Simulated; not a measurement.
# Cost against accuracy in the optics of LiTaO3

Settings are changed, step by step, from a base run on LiTaO3.

Program: an electronic-structure code. Level of theory: DFT, PBE, plane-wave PAW, default files, scalar-relativistic, independent-particle optical response without local fields. Results are calculated unless marked as measured.

## (1) Set-up

Symmetry: R3c, No. 161, trigonal system. The conventional cell has a = 5.154 Å, b = 5.154 Å, c = 13.783 Å, α = 90.00°, β = 90.00°, γ = 120.00°. Nearest to Ta lie 6 O at 1.91 to 2.07 Å. Nearest to O lie 2 Ta at 1.91 to 2.07 Å and 2 Li at 2.04 to 2.31 Å. Nearest to Li lie 6 O at 2.04 to 2.31 Å. Farther neighbours and most contacts between anions are not listed.

## (2) Spectrum

The spectrum is a sum over vertical transitions between filled and empty bands at the fixed density, so many empty bands are needed.

Input file input.yaml:

```yaml
crystal:
  lattice:
    - [2.577, 1.4878316437, 4.5943333333]
    - [-2.577, 1.4878316437, 4.5943333333]
    - [0.0, -2.9756632874, 4.5943333333]
  atoms:
    - { symbol: Ta, position: [0.4991, 0.4991, 0.4991] }
    - { symbol: Ta, position: [0.9991, 0.9991, 0.9991] }
    - { symbol: O, position: [0.1363, 0.77357, 0.38073] }
    - { symbol: O, position: [0.77357, 0.38073, 0.1363] }
    - { symbol: O, position: [0.38073, 0.1363, 0.77357] }
    - { symbol: O, position: [0.88073, 0.27357, 0.6363] }
    - { symbol: O, position: [0.6363, 0.88073, 0.27357] }
    - { symbol: O, position: [0.27357, 0.6363, 0.88073] }
    - { symbol: Li, position: [0.2192, 0.2192, 0.2192] }
    - { symbol: Li, position: [0.7192, 0.7192, 0.7192] }
kpoints:
  mp_grid: { grid: [6, 6, 6] }
scf:
  occupations: { method: fixed }
hamiltonian:
  xc: pbe
  pseudopotentials: { kind: paw }
output:
  optics:
    e_range: [0, 14]
    de: 0.05
    sigma: 0.1
    nscf_kmesh: { grid: [6, 6, 6] }
    bands: { spectra_wanted_up_to: 14 }
```

Started as:

```
dft run input.yaml --threads 4 --pin off --max-ram 8192MiB --backend cpu --events-out ev --progress --plain --runs-dir out
```

Numbers of over 12 decimals in the logs are rounded to 6 here.

What it wrote:

```text
[...]
Crystal: 10 atoms, lattice volume = 105.692 Å³
Basis set: ecut = 420 eV, 2079 PW (Γ)
Bands: 44, of which v1, the nominal top of the filled ones, is band 34 counted from 1 (33 counted from 0)
[...]
Space group: R3c (ITA 161), of the structure as read, at distance tolerance 4.7e-5 Å
k-points: 32 of 216 (time reversal used)
[...]
preconditioner: auto → Resta (q_TF=auto, 2.535 Å⁻¹)  ε∞=5.0  [insulator: Δε(μ)=3.899 eV  Ē_g=12.568 eV  n_scr=26 (ndim 8)  ℏωp=25.0 eV  f_vac=0.018  ε∞_Penn≈5.0]
[...]
SCF 1 converged in 9 iterations: F = -23690.731526 eV  dr2 = 1.76e-12
[...]
SCF converged after 9 iterations
Free energy (F): -23690.731526 eV
[...]
Fermi energy:    7.704023 eV
[...]
(head of the table of spectra)
# eps_inf(xx yy zz) = 5.260890 5.260890 5.136532
# eps_inf_bands = all
# eps_inf_summed_bands(xx yy zz) = 5.123285 5.123285 4.991836
# eps_inf_completed(xx yy zz) = 5.260890 5.260890 5.136532
# k_sum = mesh_cells
# eps2_relative_error = 0.0014
# eps_inf_relative_error = 0.0039
# f_sum_n_eff(xx yy zz) = 41.481614 41.481614 40.758337 of n_electrons = 68.000000
# f_sum_n_eff_momentum_only(xx yy zz) = 36.563791 36.563791 36.046143
# n_bands = 70
# n_bands_set_by = photon_energy
# valid_up_to_ev = 23.236091
# loss_band_truncation_warned_of = loss_summed_bands_xx loss_summed_bands_yy loss_summed_bands_zz
# evaluated_top_ev = 93.000000
# all_electron_strengths = true
# band_completion = completed
# lanczos_steps = 8
# wanted_up_to_ev = 14.000000
# change_inside_cells = 0.0003 (estimated)
```

Run time: 44 s. Hardware: 4 threads of Intel Xeon at 2.70GHz, shared host; peak memory 1.5 GiB; 2.8 min of CPU time.

Numbers from this step:

```
electronic dielectric constant ε∞, mean over x, y and z (by symmetry where fewer were run) : 5.219
absorption onset, first axis (α over 10⁴ cm⁻¹, or the direct gap if that lies higher)      : 3.935 eV
main peak of Im epsilon, first axis                                                        : 5.694 eV
least direct gap on the mesh                                                               : 3.929 eV
bands summed                                                                               : 70
spectra valid up to                                                                        : 23.24 eV
program's estimate of the k-sum error in Im epsilon                                        : 0.14 %
electrons in the f-sum                                                                     : 41.48
```

The Im ε has structure finer than the step of the table below, so its rows give means over 0.5 eV, whole bins alone (the curve runs from 0 to 14 eV). Peaks (eV: height): E ∥ x or y 5.70: 9.20, 9.20: 4.94; E ∥ z 4.95: 10.2, 5.95: 8.63, 9.30: 5.86, 11.35: 4.44.

Table of Im ε by photon energy; means over each step:

| photon energy (eV) | E ∥ x or y | E ∥ z |
| --- | --- | --- |
| 3.5 | 5.3e-5 | 0 |
| 4.0 | 0.451 | 0.197 |
| 4.5 | 5.20 | 6.14 |
| 5.0 | 8.19 | 9.07 |
| 5.5 | 8.50 | 5.91 |
| 6.0 | 8.02 | 7.92 |
| 6.5 | 5.64 | 5.39 |
| 7.0 | 3.42 | 2.66 |
| 7.5 | 2.24 | 1.75 |
| 8.0 | 1.87 | 1.94 |
| 8.5 | 2.11 | 2.23 |
| 9.0 | 3.92 | 4.17 |
| 9.5 | 4.52 | 4.87 |
| 10.0 | 4.07 | 3.66 |
| 10.5 | 3.48 | 3.47 |
| 11.0 | 3.42 | 3.50 |
| 11.5 | 3.51 | 3.69 |
| 12.0 | 2.67 | 2.30 |
| 12.5 | 2.53 | 2.15 |
| 13.0 | 2.31 | 2.26 |
| 13.5 | 2.23 | 2.29 |

## (3) Scissors of 0.4 eV

The gap is opened by hand; the transitions move up and the static response falls.

input.yaml, as its differences from that of step 2:

```diff
@@ -28,2 +28,3 @@
     sigma: 0.1
+    scissors: 0.4
     nscf_kmesh: { grid: [6, 6, 6] }
```

What it wrote:

```text
[...]
Crystal: 10 atoms, lattice volume = 105.692 Å³
Basis set: ecut = 420 eV, 2079 PW (Γ)
Bands: 44, of which v1, the nominal top of the filled ones, is band 34 counted from 1 (33 counted from 0)
[...]
k-points: 32 of 216 (time reversal used)
[...]
SCF 1 converged in 9 iterations: F = -23690.731526 eV  dr2 = 1.76e-12
[...]
SCF converged after 9 iterations
Free energy (F): -23690.731526 eV
[...]
Fermi energy:    7.704023 eV
[...]
(head of the table of spectra)
# eps_inf(xx yy zz) = 5.043557 5.043557 4.925660
# eps_inf_bands = all
# eps_inf_summed_bands(xx yy zz) = 4.900582 4.900582 4.774147
# eps_inf_completed(xx yy zz) = 5.043557 5.043557 4.925660
# k_sum = mesh_cells
# eps2_relative_error = 0.0014
# eps_inf_relative_error = 0.0039
# f_sum_n_eff(xx yy zz) = 41.055741 41.055741 40.244803 of n_electrons = 68.000000
# f_sum_n_eff_momentum_only(xx yy zz) = 36.237365 36.237365 35.668869
# n_bands = 69
# n_bands_set_by = photon_energy
# valid_up_to_ev = 23.232985
[...]
# evaluated_top_ev = 92.900000
# all_electron_strengths = true
# band_completion = completed
# lanczos_steps = 8
# wanted_up_to_ev = 14.000000
# change_inside_cells = 0.0002 (estimated)
```

Run time: 50 s. Hardware: 4 threads; peak memory 1.5 GiB.

Numbers from this step:

```
electronic dielectric constant ε∞, mean over x, y and z (by symmetry where fewer were run) : 5.004
absorption onset, first axis (α over 10⁴ cm⁻¹, or the direct gap if that lies higher)      : 4.329 eV
main peak of Im epsilon, first axis                                                        : 6.094 eV
least direct gap on the mesh                                                               : 4.329 eV
bands summed                                                                               : 69
spectra valid up to                                                                        : 23.23 eV
electrons in the f-sum                                                                     : 41.06
```

The runs together, line E ∥ x or y. Im ε, E ∥ x or y against photon energy; read off at these points:

| photon energy (eV) | base run | scissors of 0.4 eV |
| --- | --- | --- |
| 3.50 | 0 | 0 |
| 4.00 | 0.316 | 0 |
| 4.50 | 5.63 | 0.643 |
| 5.00 | 8.73 | 6.62 |
| 5.50 | 8.40 | 8.56 |
| 5.70 | 9.20 | 8.02 |
| 6.00 | 8.01 | 8.77 |
| 6.10 | 8.08 | 9.20 |
| 6.50 | 5.23 | 8.08 |
| 7.00 | 3.46 | 4.53 |
| 7.50 | 2.15 | 3.13 |
| 8.00 | 1.88 | 1.98 |
| 8.50 | 2.06 | 1.92 |
| 9.00 | 3.95 | 2.22 |
| 9.20 | 4.94 | 2.75 |
| 9.50 | 4.55 | 4.63 |
| 9.60 | 4.42 | 4.94 |
| 10.00 | 4.11 | 4.42 |
| 10.50 | 3.35 | 4.20 |
| 11.00 | 3.39 | 3.14 |
| 11.50 | 3.63 | 3.47 |
| 12.00 | 2.55 | 3.55 |
| 12.50 | 2.45 | 2.60 |
| 13.00 | 2.26 | 2.49 |
| 13.50 | 2.25 | 2.24 |
| 14.00 | 2.28 | 2.24 |

ε∞ goes from 5.22 to 5.00, the least direct gap goes from 3.93 to 4.33 eV, the onset goes from 3.94 to 4.33 eV and the main peak goes from 5.69 to 6.09 eV, at about the same cost.

## (4) Scissors of 0.8 eV

input.yaml, as its differences from that of step 3:

```diff
@@ -28,3 +28,3 @@
     sigma: 0.1
-    scissors: 0.4
+    scissors: 0.8
     nscf_kmesh: { grid: [6, 6, 6] }
```

What it wrote:

```text
[...]
Crystal: 10 atoms, lattice volume = 105.692 Å³
Basis set: ecut = 420 eV, 2079 PW (Γ)
Bands: 44, of which v1, the nominal top of the filled ones, is band 34 counted from 1 (33 counted from 0)
[...]
k-points: 32 of 216 (time reversal used)
[...]
SCF 1 converged in 9 iterations: F = -23690.731526 eV  dr2 = 1.76e-12
[...]
SCF converged after 9 iterations
Free energy (F): -23690.731526 eV
[...]
Fermi energy:    7.704023 eV
[...]
(head of the table of spectra)
# eps_inf(xx yy zz) = 4.850716 4.850716 4.738413
# eps_inf_bands = all
# eps_inf_summed_bands(xx yy zz) = 4.701579 4.701579 4.580459
# eps_inf_completed(xx yy zz) = 4.850716 4.850716 4.738413
# k_sum = mesh_cells
# eps2_relative_error = 0.0014
# eps_inf_relative_error = 0.0040
# f_sum_n_eff(xx yy zz) = 40.595252 40.595252 39.755393 of n_electrons = 68.000000
# f_sum_n_eff_momentum_only(xx yy zz) = 35.880852 35.880852 35.301809
# n_bands = 68
# n_bands_set_by = photon_energy
# valid_up_to_ev = 23.167147
[...]
# evaluated_top_ev = 93.150000
# all_electron_strengths = true
# band_completion = completed
# lanczos_steps = 8
# wanted_up_to_ev = 14.000000
# change_inside_cells = 0.0003 (estimated)
```

It took 45 s on 4 threads; peak memory 1.5 GiB.

Numbers from this step:

* electronic dielectric constant ε∞, mean over x, y and z (by symmetry where fewer were run): 4.813
* absorption onset, first axis (α over 10⁴ cm⁻¹, or the direct gap if that lies higher): 4.729 eV
* main peak of Im epsilon, first axis: 6.494 eV
* least direct gap on the mesh: 4.729 eV
* bands summed: 68
* spectra valid up to: 23.17 eV
* electrons in the f-sum: 40.60

The runs together, line E ∥ x or y. The Im ε, E ∥ x or y by photon energy; read off at these points:

| photon energy (eV) | base run | scissors of 0.8 eV |
| --- | --- | --- |
| 3.50 | 0 | 0 |
| 4.00 | 0.316 | 0 |
| 4.50 | 5.63 | 8.5e-5 |
| 5.00 | 8.73 | 1.14 |
| 5.50 | 8.40 | 7.17 |
| 5.70 | 9.20 | 8.11 |
| 6.00 | 8.01 | 8.06 |
| 6.50 | 5.23 | 9.20 |
| 7.00 | 3.46 | 7.77 |
| 7.50 | 2.15 | 4.35 |
| 8.00 | 1.88 | 2.88 |
| 8.50 | 2.06 | 1.95 |
| 9.00 | 3.95 | 1.89 |
| 9.20 | 4.94 | 1.94 |
| 9.50 | 4.55 | 2.41 |
| 10.00 | 4.11 | 4.94 |
| 10.50 | 3.35 | 4.20 |
| 11.00 | 3.39 | 4.11 |
| 11.50 | 3.63 | 3.20 |
| 12.00 | 2.55 | 3.56 |
| 12.50 | 2.45 | 3.21 |
| 13.00 | 2.26 | 2.67 |
| 13.50 | 2.25 | 2.53 |
| 14.00 | 2.28 | 2.21 |

ε∞ goes from 5.22 to 4.81, the least direct gap goes from 3.93 to 4.73 eV, the onset goes from 3.94 to 4.73 eV and the main peak goes from 5.69 to 6.49 eV, at about the same cost.

## (5) Scissors of 1.2 eV

input.yaml, as its differences from that of step 4:

```diff
@@ -28,3 +28,3 @@
     sigma: 0.1
-    scissors: 0.8
+    scissors: 1.2
     nscf_kmesh: { grid: [6, 6, 6] }
```

What it wrote:

```text
[...]
Crystal: 10 atoms, lattice volume = 105.692 Å³
Basis set: ecut = 420 eV, 2079 PW (Γ)
Bands: 44, of which v1, the nominal top of the filled ones, is band 34 counted from 1 (33 counted from 0)
[...]
k-points: 32 of 216 (time reversal used)
[...]
SCF 1 converged in 9 iterations: F = -23690.731526 eV  dr2 = 1.76e-12
[...]
SCF converged after 9 iterations
Free energy (F): -23690.731526 eV
[...]
Fermi energy:    7.704023 eV
[...]
(head of the table of spectra)
# eps_inf(xx yy zz) = 4.678261 4.678261 4.571022
# eps_inf_bands = all
# eps_inf_summed_bands(xx yy zz) = 4.521871 4.521871 4.406302
# eps_inf_completed(xx yy zz) = 4.678261 4.678261 4.571022
# k_sum = mesh_cells
# eps2_relative_error = 0.0014
# eps_inf_relative_error = 0.0041
# f_sum_n_eff(xx yy zz) = 40.087876 40.087876 39.266347 of n_electrons = 68.000000
# f_sum_n_eff_momentum_only(xx yy zz) = 35.489203 35.489203 34.937047
# n_bands = 67
# n_bands_set_by = photon_energy
# valid_up_to_ev = 22.957061
[...]
# evaluated_top_ev = 93.300000
# all_electron_strengths = true
# band_completion = completed
# lanczos_steps = 8
# wanted_up_to_ev = 14.000000
# change_inside_cells = 0.0002 (estimated)
```

Wall time 48 s (4 threads); peak memory 1.5 GiB.

This step gave:

- electronic dielectric constant ε∞, mean over x, y and z (by symmetry where fewer were run): 4.643
- absorption onset, first axis (α over 10⁴ cm⁻¹, or the direct gap if that lies higher): 5.129 eV
- main peak of Im epsilon, first axis: 6.894 eV
- least direct gap on the mesh: 5.129 eV
- bands summed: 67
- spectra valid up to: 22.96 eV
- electrons in the f-sum: 40.09

The runs together, line E ∥ x or y. Im ε, E ∥ x or y against photon energy; read off at these points:

| photon energy (eV) | base run | scissors of 1.2 eV |
| --- | --- | --- |
| 3.750 | 8.8e-4 | 0 |
| 4.000 | 0.316 | 0 |
| 4.250 | 1.60 | 0 |
| 4.500 | 5.63 | 0 |
| 4.750 | 7.34 | 0 |
| 5.000 | 8.73 | 0.00592 |
| 5.050 | 8.75 | 0.0263 |
| 5.250 | 8.00 | 0.471 |
| 5.500 | 8.40 | 2.33 |
| 5.700 | 9.20 | 5.63 |
| 5.750 | 8.96 | 6.15 |
| 6.000 | 8.01 | 7.52 |
| 6.250 | 7.60 | 8.75 |
| 6.500 | 5.23 | 8.02 |
| 6.750 | 4.21 | 8.55 |
| 6.900 | 3.61 | 9.20 |
| 7.000 | 3.46 | 8.42 |
| 7.250 | 2.77 | 8.09 |
| 7.500 | 2.15 | 7.46 |
| 7.750 | 1.91 | 4.77 |
| 8.000 | 1.88 | 3.98 |
| 8.250 | 1.88 | 3.31 |
| 8.500 | 2.06 | 2.66 |
| 8.750 | 2.54 | 2.04 |
| 9.000 | 3.95 | 1.86 |
| 9.200 | 4.94 | 1.88 |
| 9.250 | 4.86 | 1.91 |
| 9.500 | 4.55 | 1.88 |
| 9.750 | 4.08 | 2.14 |
| 10.000 | 4.11 | 2.75 |
| 10.250 | 4.08 | 4.29 |
| 10.400 | 3.68 | 4.94 |
| 10.500 | 3.35 | 4.76 |
| 10.750 | 3.27 | 4.49 |
| 11.000 | 3.39 | 3.98 |
| 11.250 | 3.58 | 4.20 |
| 11.500 | 3.63 | 3.99 |
| 11.750 | 3.04 | 3.22 |
| 12.000 | 2.55 | 3.31 |
| 12.250 | 2.67 | 3.42 |
| 12.500 | 2.45 | 3.58 |
| 12.750 | 2.51 | 3.63 |
| 13.000 | 2.26 | 2.88 |
| 13.250 | 2.20 | 2.57 |
| 13.500 | 2.25 | 2.64 |
| 13.750 | 2.28 | 2.46 |
| 14.000 | 2.28 | 2.47 |

ε∞ goes from 5.22 to 4.64, the least direct gap goes from 3.93 to 5.13 eV, the onset goes from 3.94 to 5.13 eV and the main peak goes from 5.69 to 6.89 eV, at about the same cost.

## (6) Scissors of 1.6 eV

input.yaml, as its differences from that of step 5:

```diff
@@ -28,3 +28,3 @@
     sigma: 0.1
-    scissors: 1.2
+    scissors: 1.6
     nscf_kmesh: { grid: [6, 6, 6] }
```

What it wrote:

```text
[...]
Crystal: 10 atoms, lattice volume = 105.692 Å³
Basis set: ecut = 420 eV, 2079 PW (Γ)
Bands: 44, of which v1, the nominal top of the filled ones, is band 34 counted from 1 (33 counted from 0)
[...]
k-points: 32 of 216 (time reversal used)
[...]
SCF 1 converged in 9 iterations: F = -23690.731526 eV  dr2 = 1.76e-12
[...]
SCF converged after 9 iterations
Free energy (F): -23690.731526 eV
[...]
Fermi energy:    7.704023 eV
[...]
(head of the table of spectra)
# eps_inf(xx yy zz) = 4.522728 4.522728 4.420427
# eps_inf_bands = all
# eps_inf_summed_bands(xx yy zz) = 4.358363 4.358363 4.249704
# eps_inf_completed(xx yy zz) = 4.522728 4.522728 4.420427
# k_sum = mesh_cells
# eps2_relative_error = 0.0014
# eps_inf_relative_error = 0.0039
# f_sum_n_eff(xx yy zz) = 39.549753 39.549753 38.833959 of n_electrons = 68.000000
# f_sum_n_eff_momentum_only(xx yy zz) = 35.064366 35.064366 34.621509
# n_bands = 66
# n_bands_set_by = photon_energy
# valid_up_to_ev = 21.682753
[...]
# evaluated_top_ev = 91.800000
# all_electron_strengths = true
# band_completion = completed
# lanczos_steps = 9
# wanted_up_to_ev = 14.000000
# change_inside_cells = 0.0003 (estimated)
```

The job ended after 48 s (4 threads; peak memory 1.5 GiB; 3 min of CPU time).

This step gave:

- electronic dielectric constant ε∞, mean over x, y and z (by symmetry where fewer were run): 4.489
- absorption onset, first axis (α over 10⁴ cm⁻¹, or the direct gap if that lies higher): 5.529 eV
- main peak of Im epsilon, first axis: 7.294 eV
- least direct gap on the mesh: 5.529 eV
- bands summed: 66
- spectra valid up to: 21.68 eV
- electrons in the f-sum: 39.55

(Part 1 of 2 ends here.)

[Logs are printed without paths, hosts, clocks, repeated set-up lines and the standing remarks that a program may print on its own settings, such as how far it seeks lower states.]

[Hosts, paths, dates, database ids (printed as entryN), source tags and the programs' standing remarks are cut or masked in the printed files.]
